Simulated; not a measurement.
**Ba_Ca-F_O in CaO (Fm-3m), charge −1**

How does the lattice of CaO (Fm-3m) respond to Ba_Ca-F_O at charge −1, and which states lie at the filling edge? The model is a cell of 54 host atoms with 1 Ca and 1 O taken out and 1 Ba and 1 F put in.

Calculated with an electronic-structure code; plane-wave PAW DFT, r2SCAN; relaxation and single points of a defect supercell at fixed charge in a uniform background.

## Step 1: The starting structure

The cell holds 54 atoms: 26 Ca, 26 O, 1 F and 1 Ba. Its edges and angles: a = 10.173 Å, b = 10.173 Å, c = 10.173 Å, α = 60.0°, β = 60.0°, γ = 60.0°. It derives from CaO (space group Fm-3m). Nearest the centre at fractional (0.583, 0.583, 0.417): Ba51 at 1.20 Å, F28 at 1.20 Å, O44 at 2.68 Å, O32 at 2.68 Å, O34 at 2.68 Å, O46 at 2.68 Å, Ca35 at 2.68 Å, Ca47 at 2.68 Å. The cell carries charge −1.

Coordinates:

```xyz
54
Lattice="0.0000 7.1931 7.1931 7.1931 0.0000 7.1931 7.1931 7.1931 0.0000" Properties=species:S:1:pos:R:3 pbc="T T T"
Ca    0.0000    0.0000    0.0000
O     2.3977    2.3977    2.3977
Ca    2.3977    2.3977    0.0000
O     4.7954    4.7954    2.3977
Ca    4.7954    4.7954    0.0000
O     7.1931    7.1931    2.3977
Ca    2.3977    0.0000    2.3977
O     4.7954    2.3977    4.7954
Ca    4.7954    2.3977    2.3977
O     7.1931    4.7954    4.7954
Ca    7.1931    4.7954    2.3977
O     9.5908    7.1931    4.7954
Ca    4.7954    0.0000    4.7954
O     7.1931    2.3977    7.1931
Ca    7.1931    2.3977    4.7954
O     9.5908    4.7954    7.1931
Ca    9.5908    4.7954    4.7954
O    11.9885    7.1931    7.1931
Ca    0.0000    2.3977    2.3977
O     2.3977    4.7954    4.7954
Ca    2.3977    4.7954    2.3977
O     4.7954    7.1931    4.7954
Ca    4.7954    7.1931    2.3977
O     7.1931    9.5908    4.7954
Ca    2.3977    2.3977    4.7954
O     4.7954    4.7954    7.1931
Ca    4.7954    4.7954    4.7954
F     7.1931    7.1931    7.1931
Ca    7.1931    7.1931    4.7954
O     9.5908    9.5908    7.1931
Ca    4.7954    2.3977    7.1931
O     7.1931    4.7954    9.5908
Ca    7.1931    4.7954    7.1931
O     9.5908    7.1931    9.5908
Ca    9.5908    7.1931    7.1931
O    11.9885    9.5908    9.5908
Ca    0.0000    4.7954    4.7954
O     2.3977    7.1931    7.1931
Ca    2.3977    7.1931    4.7954
O     4.7954    9.5908    7.1931
Ca    4.7954    9.5908    4.7954
O     7.1931   11.9885    7.1931
Ca    2.3977    4.7954    7.1931
O     4.7954    7.1931    9.5908
Ca    4.7954    7.1931    7.1931
O     7.1931    9.5908    9.5908
Ca    7.1931    9.5908    7.1931
O     9.5908   11.9885    9.5908
Ca    4.7954    4.7954    9.5908
O     7.1931    7.1931   11.9885
Ba    7.1931    7.1931    9.5908
O     9.5908    9.5908   11.9885
Ca    9.5908    9.5908    9.5908
O    11.9885   11.9885   11.9885
```

Screening for the image-charge correction: ε∞ = 3.85, ε0 = 16.67, computed on the host (DFPT, PBEsol, on the r2SCAN cell), and a cell off the functional's own equilibrium shifts the ionic part.

The cell's shortest repeat is 10.2 Å.

Spin is on, and the cell's moment is fixed at 2 μB.

## Step 2: Geometry, r2SCAN

Random displacements of about 0.05 Å break the site symmetry at the start, so that the relaxation can reach a distorted minimum if there is one. Forces are taken at one point at (¼, ¼, ¼). The cell holds 1 electron more than the neutral one, with a uniform background that keeps it neutral on the whole. The moment is locked at 2 μB to get this spin state; other moments, where tried, are runs of their own.

qm1_M2.relax/input.yaml reads:

```yaml
crystal:
  lattice:
    - [0.0, 2.39769239, 2.39769239]
    - [2.39769239, 0.0, 2.39769239]
    - [2.39769239, 2.39769239, 0.0]
  atoms:
    - { symbol: Ca, position: [0.0, 0.0, 0.0] }
    - { symbol: O, position: [0.5, 0.5, 0.5] }
  supercell: [3, 3, 3]
  defects:
    - { substitution: { at: 50, symbol: Ba } }
    - { substitution: { at: 27, symbol: F } }
total_charge: -1
basis:
  ecutwfc: 500
  xc_grid: 2
hamiltonian:
  xc: r2scan
  pseudopotentials: { kind: paw, paw: { folder: soft_1 } }
kpoints:
  mp_grid: { grid: [1, 1, 1], shift: [0.25, 0.25, 0.25] }
magnetization:
  spin_polarized: true
  initial_magnetization: 2
  spin_locking: { lock_magnetization: hard }
scf:
  occupations: { method: fixed }
  max_iter: 80
output:
  forces: true
  charged_corrections:
    epsilon: 3.85
    static_epsilon: 16.67
    defect_position: [0.583333, 0.583333, 0.416667]
relax:
  f_tol: 0.02
  max_steps: 80
  random_displacement: { amplitude: 0.05, seed: 2163 }
checkpoint:
  write: "../qm1_M2.relax.run"
  compress: false
  write_wavefunctions: true
  write_every: 100000
```

Started as:

```bash
$ dft run input.yaml --threads 4 --pin off --max-ram 15073MiB --backend cpu --events-out ev --progress --plain --runs-dir out
```

Numbers of over 12 decimals in the logs are rounded to 6 here.

Output:

```text
[... repeated set-up lines and file paths are left out, and long positions are rounded to six places ...]
Warning: This run holds its total moment fixed (magnetization.spin_locking.lock_magnetization: hard) and mixes its density by anderson or broyden (scf.mixing.algorithm, typed or taken by auto). [...]
Engine: dft, aarch64-unknown-linux-gnu
Pseudopotentials: kind: paw
Pseudopotential: Ca, paw, valence charge 10, recommended cutoff 500 eV (meta_gga), soft_1/Ca.paw
Pseudopotential: O, paw, valence charge 6, recommended cutoff 500 eV (meta_gga), soft_1/O.paw
Pseudopotential: F, paw, valence charge 7, recommended cutoff 500 eV (meta_gga), soft_1/F.paw
Pseudopotential: Ba, paw, valence charge 10, recommended cutoff 500 eV (meta_gga), soft_1/Ba.paw
Functional definition: r2SCAN
  parameter k0 = 0.174
  parameter k1 = 0.065
  parameter a1 = 4.9479
  exchange = r2scan_x(k0 = k0, k1 = k1, a1 = a1)
  correlation = r2scan_c
Crystal: 54 atoms, lattice volume = 744.345 Å³
Basis set: ecut = 500 eV, 18883 PW (Γ), exchange–correlation on 150×150×150 points (8 copies of the dense FFT grid, shifted against one another)
Bands: 272, of which v1, the nominal top of the filled ones, is band 217 counted from 1 (216 counted from 0)
Symmetry: 1 space group operations
k-points: 1
Non-local potential: Ca, projectors of the file, l = 0: 3, l = 1: 2, l = 2: 2
Non-local potential: O, projectors of the file, l = 0: 2, l = 1: 2, l = 2: 1
Non-local potential: F, projectors of the file, l = 0: 2, l = 1: 2, l = 2: 1
Non-local potential: Ba, projectors of the file, l = 0: 3, l = 1: 2, l = 2: 2, l = 3: 2
PAW form: soft (Blöchl's): semilocal exchange-correlation on the pseudo side does not see the compensation charge
PAW frozen core: Ca, regenerated for the run's functional (the file was generated under x = pbe(κ = 0.804, μ = 0.219515), c = pbe(β = 0.066725))
PAW frozen core: O, regenerated for the run's functional (the file was generated under x = pbe(κ = 0.804, μ = 0.219515), c = pbe(β = 0.066725))
PAW frozen core: F, regenerated for the run's functional (the file was generated under x = pbe(κ = 0.804, μ = 0.219515), c = pbe(β = 0.066725))
PAW frozen core: Ba, regenerated for the run's functional (the file was generated under x = pbe(κ = 0.804, μ = 0.219515), c = pbe(β = 0.066725))
PAW one-centre angular grid: Ca, 302 points (default); XC on 160 Gauss nodes
PAW one-centre angular grid: O, 302 points (default); XC on 160 Gauss nodes
PAW one-centre angular grid: F, 302 points (default); XC on 160 Gauss nodes
PAW one-centre angular grid: Ba, 302 points (default); XC on 160 Gauss nodes
Initial density: superposition of atomic densities (chi_scale 0.1, normalization cell, long waves kept (reshape's long-wave potential 0.14 eV rms))
Starting moments: Σ|m| = 2 μB on 54 of 54 sites
Initial wavefunctions: pseudopotential atomic-orbital guess
Functional: x = r2scan, c = r2scan; τ floored in thin density (d = 2e-4 eV/Å³)
SCF iter   1: F=—  HF=-69022.195538 eV  |F-HF|=—  |Δ(HF+E_count)|=         —  Δρ=6.18e-2 (↑6.18e-2 ↓6.05e-2)  dr2=1.16e2  dr2_τ=6.54e-1  dr2_m=3.21e-2  M=2.000 μB ∫|m|=2.003 μB  β_m=1.20  ethr=3.10e-3  ⟨swp⟩=11.0  Hψ=4096  notcnv=0  defer=103
preconditioner: auto → Resta (q_TF=auto, 2.494 Å⁻¹)  ε∞=3.1  [insulator: Δε(μ)=0.040 eV  Ē_g=18.101 eV  n_scr=180 (ndim 8)  ℏωp=26.5 eV  f_vac=0.000  ε∞_Penn≈3.1]
spin=Collinear: Resta preconditioning applied to the charge; magnetization (m = ρ↑ − ρ↓) channel mixes plain (no charge-response kernel on spin).
SCF iter   2: F=—  HF=-69006.307594 eV  |F-HF|=—  |Δ(HF+E_count)|=    1.59e1  Δρ=1.92e-2 (↑1.92e-2 ↓1.92e-2)  dr2=1.32e1  dr2_τ=3.58e-1  dr2_m=2.37e-3  M=2.000 μB ∫|m|=2.053 μB  β_m=1.20  ethr=3.10e-3  ⟨swp⟩=3.0  Hψ=1150  notcnv=0  defer=105  κ⁻¹=1.0e0(r=1)
SCF iter   3: F=—  HF=-69005.555876 eV  |F-HF|=—  |Δ(HF+E_count)|=   7.52e-1  Δρ=1.28e-2 (↑1.28e-2 ↓1.28e-2)  dr2=6.00e0  dr2_τ=5.70e-2  dr2_m=4.81e-4  M=2.000 μB ∫|m|=2.121 μB  β_m=1.20  ethr=3.04e-3  ⟨swp⟩=2.5  Hψ=757  notcnv=0  defer=104  κ⁻¹=2.2e-2(r=2)
SCF iter   4: F=—  HF=-69006.386122 eV  |F-HF|=—  |Δ(HF+E_count)|=   8.30e-1  Δρ=6.01e-3 (↑6.01e-3 ↓5.98e-3)  dr2=1.14e0  dr2_τ=1.41e-2  dr2_m=5.59e-4  M=2.000 μB ∫|m|=2.202 μB  β_m=1.20  ethr=1.38e-3  ⟨swp⟩=4.0  Hψ=990  notcnv=0  defer=104  κ⁻¹=5.0e-3(r=3)
SCF iter   5: F=—  HF=-69006.626400 eV  |F-HF|=—  |Δ(HF+E_count)|=   2.40e-1  Δρ=2.96e-3 (↑2.94e-3 ↓2.96e-3)  dr2=2.09e-1  dr2_τ=3.84e-3  dr2_m=2.92e-4  M=2.000 μB ∫|m|=2.226 μB  β_m=1.20  ethr=2.63e-4  ⟨swp⟩=3.5  Hψ=939  notcnv=0  defer=105  κ⁻¹=7.8e-4(r=4)
SCF iter   6: F=—  HF=-69006.661653 eV  |F-HF|=—  |Δ(HF+E_count)|=   3.53e-2  Δρ=1.45e-3 (↑1.45e-3 ↓1.41e-3)  dr2=4.03e-2  dr2_τ=8.68e-4  dr2_m=2.16e-4  M=2.000 μB ∫|m|=2.227 μB  β_m=1.20  ethr=4.81e-5  ⟨swp⟩=4.0  Hψ=627  notcnv=0  defer=106  κ⁻¹=2.3e-4(r=5)
SCF iter   7: F=—  HF=-69006.674842 eV  |F-HF|=—  |Δ(HF+E_count)|=   1.32e-2  Δρ=7.06e-4 (↑7.06e-4 ↓6.10e-4)  dr2=1.15e-2  dr2_τ=1.61e-4  dr2_m=8.36e-5  M=2.000 μB ∫|m|=2.231 μB  β_m=1.20  ethr=9.29e-6  ⟨swp⟩=4.5  Hψ=911  notcnv=0  defer=106  κ⁻¹=3.1e-5(r=6)
SCF iter   8: F=—  HF=-69006.678759 eV  |F-HF|=—  |Δ(HF+E_count)|=   3.92e-3  Δρ=4.18e-4 (↑4.18e-4 ↓3.73e-4)  dr2=5.47e-3  dr2_τ=3.83e-5  dr2_m=3.63e-5  M=2.000 μB ∫|m|=2.226 μB  β_m=1.20  ethr=2.65e-6  ⟨swp⟩=3.0  Hψ=864  notcnv=0  defer=106  κ⁻¹=9.1e-6(r=7)
SCF iter   9: F=—  HF=-69006.681101 eV  |F-HF|=—  |Δ(HF+E_count)|=   2.34e-3  Δρ=2.58e-4 (↑2.57e-4 ↓2.58e-4)  dr2=2.63e-3  dr2_τ=1.31e-5  dr2_m=9.40e-6  M=2.000 μB ∫|m|=2.224 μB  β_m=1.20  ethr=1.26e-6  ⟨swp⟩=2.0  Hψ=848  notcnv=0  defer=106  κ⁻¹=4.9e-6(r=8)
SCF iter  10: F=—  HF=-69006.681393 eV  |F-HF|=—  |Δ(HF+E_count)|=   2.92e-4  Δρ=8.82e-5 (↑7.48e-5 ↓8.82e-5)  dr2=2.20e-4  dr2_τ=3.02e-6  dr2_m=5.32e-6  M=2.000 μB ∫|m|=2.221 μB  β_m=1.20  ethr=6.07e-7  ⟨swp⟩=3.0  Hψ=886  notcnv=0  defer=106  κ⁻¹=1.2e-5(r=8)
SCF iter  11: F=—  HF=-69006.681430 eV  |F-HF|=—  |Δ(HF+E_count)|=   3.64e-5  Δρ=4.70e-5 (↑4.39e-5 ↓4.70e-5)  dr2=5.35e-5  dr2_τ=7.95e-7  dr2_m=9.33e-7  M=2.000 μB ∫|m|=2.221 μB  β_m=1.20  ethr=5.08e-8  ⟨swp⟩=2.5  Hψ=820  notcnv=0  defer=106  κ⁻¹=1.3e-5(r=8)
SCF iter  12: F=—  HF=-69006.681435 eV  |F-HF|=—  |Δ(HF+E_count)|=   5.34e-6  Δρ=2.10e-5 (↑2.10e-5 ↓2.09e-5)  dr2=9.39e-6  dr2_τ=1.46e-7  dr2_m=1.30e-7  M=2.000 μB ∫|m|=2.221 μB  β_m=1.20  ethr=2.30e-9  ⟨swp⟩=3.5  Hψ=1453  notcnv=0  κ⁻¹=1.1e-5(r=8)
[...]
SCF iter   3: F=—  HF=-69008.571503 eV  |F-HF|=—  |Δ(HF+E_count)|=   4.04e-7  Δρ=3.13e-5 (↑3.08e-5 ↓3.13e-5)  dr2=3.82e-5  dr2_τ=3.75e-7  dr2_m=4.51e-8  M=2.000 μB ∫|m|=2.189 μB  β_m=1.20  ethr=2.96e-8  ⟨swp⟩=2.0  Hψ=723  notcnv=0  defer=96  κ⁻¹=8.0e-2(r=2)
SCF iter   4: F=—  HF=-69008.572935 eV  |F-HF|=—  |Δ(HF+E_count)|=   1.43e-3  Δρ=1.51e-5 (↑1.27e-5 ↓1.51e-5)  dr2=6.74e-6  dr2_τ=7.64e-8  dr2_m=3.96e-8  M=2.000 μB ∫|m|=2.189 μB  β_m=1.20  ethr=8.81e-9  ⟨swp⟩=2.0  Hψ=830  notcnv=0  defer=96  κ⁻¹=5.5e-3(r=3)
SCF iter   5: F=—  HF=-69008.572935 eV  |F-HF|=—  |Δ(HF+E_count)|=   1.98e-7  Δρ=5.73e-6 (↑5.47e-6 ↓5.73e-6)  dr2=8.85e-7  dr2_τ=1.54e-8  dr2_m=1.25e-8  M=2.000 μB ∫|m|=2.189 μB  β_m=1.20  ethr=1.55e-9  ⟨swp⟩=2.0  Hψ=830  notcnv=0  defer=96  κ⁻¹=1.3e-3(r=4)
SCF iter   6: F=—  HF=-69008.572935 eV  |F-HF|=—  |Δ(HF+E_count)|=   1.06e-7  Δρ=2.89e-6 (↑2.85e-6 ↓2.89e-6)  dr2=2.83e-7  dr2_τ=3.24e-9  dr2_m=9.63e-10  M=2.000 μB ∫|m|=2.189 μB  β_m=1.20  ethr=2.04e-10  ⟨swp⟩=2.0  Hψ=830  notcnv=0  defer=96  κ⁻¹=1.8e-4(r=5)
SCF iter   7: F=—  HF=-69008.572935 eV  |F-HF|=—  |Δ(HF+E_count)|=   1.36e-8  Δρ=1.48e-6 (↑1.48e-6 ↓1.47e-6)  dr2=5.85e-8  dr2_τ=8.63e-10  dr2_m=1.23e-9  M=2.000 μB ∫|m|=2.189 μB  β_m=1.20  ethr=2.30e-11  ⟨swp⟩=3.5  Hψ=1421  notcnv=0  κ⁻¹=1.0e-4(r=6)
SCF iter   8: F=—  HF=-69008.572935 eV  |F-HF|=—  |Δ(HF+E_count)|=   1.64e-8  Δρ=7.22e-7 (↑7.22e-7 ↓6.29e-7)  dr2=1.20e-8  dr2_τ=1.86e-10  dr2_m=4.46e-10  M=2.000 μB ∫|m|=2.189 μB  β_m=1.20  ethr=1.35e-11  ⟨swp⟩=3.0  Hψ=1262  notcnv=0  κ⁻¹=8.8e-6(r=7)
SCF iter   9: F=-69008.572935 eV  HF=-69008.572935 eV  |F-HF|=4.66e-10  |Δ(HF+E_count)|=   4.05e-9  Δρ=5.01e-7 (↑5.01e-7 ↓4.25e-7)  dr2=4.75e-9  dr2_τ=9.73e-11  dr2_m=1.25e-10  M=2.000 μB ∫|m|=2.189 μB  ethr=2.77e-12  ⟨swp⟩=3.0  Hψ=1075  notcnv=0
SCF 6 converged in 9 iterations: F = -69008.572935 eV  dr2 = 4.75e-9
relax step   6: F+E_penalty+E_count = -69008.57293504 eV  Δ(F+E_penalty+E_count) = -1.960e-4 eV  max|allowed force component| = 1.139e-2 eV/Å  Δτ_max = 0.0030 Å  (9 SCF iters, accepted)
NSCF: frozen V_eff on 1 k-points
the band table was solved once a step of the walk had ended and its energy, with any forces and stress, was formed, with the checks that follow a solve (2536 applications of the Hamiltonian). They found nothing against the state; [...]
iter 1 solved again at ethr=1.10e-12 eV; its pass at ethr=3.10e-3 eV (dr2=4.77e-9 eV) is discarded
SCF iter   1: F=—  HF=-69008.572935 eV  |F-HF|=—  |Δ(HF+E_count)|=         —  Δρ=5.02e-7 (↑5.02e-7 ↓4.26e-7)  dr2=4.75e-9  dr2_τ=9.76e-11  dr2_m=1.27e-10  M=2.000 μB ∫|m|=2.189 μB  β_m=1.20  ethr=1.10e-12  ⟨swp⟩=2.0  Hψ=1933  notcnv=0
SCF iter   2: F=-69008.572935 eV  HF=-69008.572935 eV  |F-HF|=4.37e-11  |Δ(HF+E_count)|=   1.48e-9  Δρ=3.95e-7 (↑3.95e-7 ↓3.32e-7)  dr2=4.07e-9  dr2_τ=4.89e-11  dr2_m=3.18e-11  M=2.000 μB ∫|m|=2.189 μB  ethr=1.09e-12  ⟨swp⟩=2.5  Hψ=987  notcnv=0
SCF 7 converged in 2 iterations: F = -69008.572935 eV  dr2 = 4.07e-9
NSCF: frozen V_eff on 1 k-points
the band table was solved once a step of the walk had ended and its energy, with any forces and stress, was formed, with the checks that follow a solve (1756 applications of the Hamiltonian). They found nothing against the state; [...]
SCF converged after 2 iterations
Stability not checked: this state was not tested for a lower state beside it, because the mixer in use, unlike msr1, does not test its closes by its own steps (another_mixer; see scf.mixing.algorithm and scf.lower_state_search)
Magnetization: 2.0000 μB (218.0000 up, 216.0000 down)
Absolute magnetization: 2.1971 μB (∫|ρ↑−ρ↓|, with the PAW one-centre terms)
Spin contamination: 0.0020 ħ² per cell (⟨S²⟩ above its minimum at these occupations)
Per-site moments (μB) at R_I (Å): [(0.020659, 0.931418), (-0.00116661, 0.982495), (0.015803, 0.982864), [... 51 left out ...]
Free energy (F): -69008.572935 eV
Harris-Foulkes:  -69008.572935 eV  (|F-HF|=4.37e-11)
Internal energy: -69008.572935 eV  (E = F + TS)
E sigma→0 (E₀):  -69008.572935 eV
Fermi energy:    12.076476 (↑ 12.076476, ↓ 7.668479) eV
--- Per-component energies (eV) ---
  E_band       = -2857.039605
  E_kinetic    = 11496.598730
  E_local      = -23808.146036  (includes V_loc(G=0)·N_el)
  E_nonlocal   = 3858.279339
  E_hartree    = 7955.262911
  E_xc         = -5480.144784
  E_vxc        = -7683.809718  (∫ρ·V_xc dr)
  E_paw        = -32367.209753  (= ΣΔE_a)
  E_vpaw       = -3101.114631  (= ΣTr[D̂ρ^β])
  E_aug_tail   = 0.007247  (compensation charges beyond the density's cutoff)
  E_vtau       = 470.619551  (kinetic-family band-sum trace: ∫τ·v_τ [+ j·A + Jᵃ·Aᵃ] dr)
  E_ewald      = -30656.691843
  E_core_change = -6.528746  (= ΣΔE_core)
  E_smearing   = -0.000000  (= −TS)
  E_closure    = -0.000000  (closes the sum)
  E_deformation_potential = -19.668102  (in the stress; not in F)
  Σ components = -69008.572935   (vs F -69008.572935, Δ=0.00e0)
--- Forces (eV/Å), atoms counted from 1 ---
  atom   1  Ca    -0.00193596     0.00103988    -0.00323128
  atom   2  O      0.00096937     0.00262840     0.00074868
  [... 25 atoms left out ...]
  atom  28  F      0.00076872    -0.00231226    -0.00646181
  [... 3 atoms left out ...]
  atom  32  O     -0.00111089     0.00371875    -0.00227625
  atom  33  Ca    -0.00068566    -0.00032783    -0.00064702
  atom  34  O     -0.00087836     0.00067072    -0.00025624
  atom  35  Ca     0.00399439     0.00109440    -0.00124809
  [... 8 atoms left out ...]
  atom  44  O     -0.00225738    -0.00021399     0.00323220
  atom  45  Ca     0.00117995    -0.00002603     0.00241054
  atom  46  O      0.00014228    -0.00311639     0.00438014
  atom  47  Ca    -0.00253791     0.00301522     0.00289980
  [... 3 atoms left out ...]
  atom  51  Ba     0.00253087     0.00376724     0.01155359
  [... 3 atoms left out ...]
  max |Σ_I F_I| component: 5.07e-2 eV/Å
--- Charged-cell corrections in eV (Makov–Payne, q = -1.000 e, ε = 16.670) ---
  F (periodic)     = -69008.572935  (uncorrected; the corrections below are reported, never added to it)
  E_corr1          = +0.137647  (monopole, q²α_M/2εL)
  F Makov-Payne    = -69008.435288  (F + E_corr1; no measured alignment; for a localised charge, not one spread in a band: unchecked)
  no potential alignment in this run, which stands beside a crystal: run the host's input off dft write-host-input, and read the two finished runs by dft place-levels (neither reads a slab, a wire or a sheet, whose cell leaves a vacuum)
--- Band table (eV) ---
  k-point 0 ↑: bands = ["-31.4523", "-31.4361", "-31.4200", "-31.3983", [... 264 left out ...] "16.0820", "16.0931", "16.1305", "16.1625"]
  k-point 0 ↓: bands = ["-31.3980", "-31.3803", "-31.3699", "-31.3488", [... 264 left out ...] "16.1498", "16.1654", "16.2039", "16.2435"]
--- Relaxed structure (6 steps of the walk, 6 accepted, 0 SCFs on fresh bases) ---
  F+E_penalty+E_count = -69008.57293504 eV   max|allowed force component| = 1.139e-2 eV/Å
  atoms:
    - { symbol: Ca, position: [0.001235, 0.000283, -0.000536] }
    - { symbol: O, position: [0.166758, 0.165719, 0.168270] }
    [... 25 atoms left out ...]
    - { symbol: F, position: [0.483626, 0.481285, 0.519638] }
    [... 3 atoms left out ...]
    - { symbol: O, position: [0.488579, 0.844886, 0.154231] }
    - { symbol: Ca, position: [0.327978, 0.672603, 0.327106] }
    - { symbol: O, position: [0.487861, 0.843761, 0.513904] }
    - { symbol: Ca, position: [0.325561, 0.673272, 0.673900] }
    [... 8 atoms left out ...]
    - { symbol: O, position: [0.845319, 0.487217, 0.154933] }
    - { symbol: Ca, position: [0.673550, 0.326600, 0.327001] }
    - { symbol: O, position: [0.844612, 0.486231, 0.514390] }
    - { symbol: Ca, position: [0.674087, 0.324316, 0.674500] }
    [... 3 atoms left out ...]
    - { symbol: Ba, position: [0.666664, 0.665544, 0.334444] }
    [... 3 atoms left out ...]
```

Wall time 3.9 min (4 threads of Arm Neoverse V2, shared host); peak memory 3.3 GiB.

Relaxation path:

```csv
step,energy less that of the first step (eV),largest force component (eV/Å)
1,0.0000,2.3559
2,-1.6931,0.6114
3,-1.8745,0.3531
4,-1.8845,0.1166
5,-1.8913,0.0246
6,-1.8915,0.0114
```

The atoms that moved most (Å, from the sites as typed, ahead of the random displacement, the mean shift of all atoms taken out):

```csv
atom,dx,dy,dz,length
F28,0.008,0.017,-0.249,0.250
O46,0.006,0.178,-0.014,0.179
O32,-0.005,-0.178,0.005,0.178
O34,0.176,0.006,-0.009,0.177
O44,-0.175,-0.004,-0.002,0.175
O50,-0.005,-0.010,0.154,0.155
Ca29,0.001,0.001,-0.111,0.111
Ca47,-0.007,0.103,-0.008,0.104
```

The largest force component ends at 0.0114 eV/Å, within the tolerance of 0.02 eV/Å. The energy fell by 1.89 eV, counted from the randomly displaced start.

Neighbours of the ideal centre at the end:

```csv
atom,distance (Å)
Ba51,1.191
F28,1.451
Ca33,2.754
Ca45,2.765
Ca35,2.774
Ca47,2.784
O34,2.833
O32,2.836
O44,2.837
O46,2.840
```

(Continued in part 2 of 2.)

[Logs are printed without paths, hosts, clocks, repeated set-up lines and the standing remarks that a program may print on its own settings, such as how far it seeks lower states.]

[Hosts, paths, dates, database ids (printed as entryN), source tags and the programs' standing remarks are cut or masked in the printed files.]

[A defect's name tells the site on which it was built; relaxed atoms can leave that site.]

[For some hosts the program warned that the k-mesh of the response run may be too coarse for force constants and the static dielectric constant; such warnings are not shown here.]
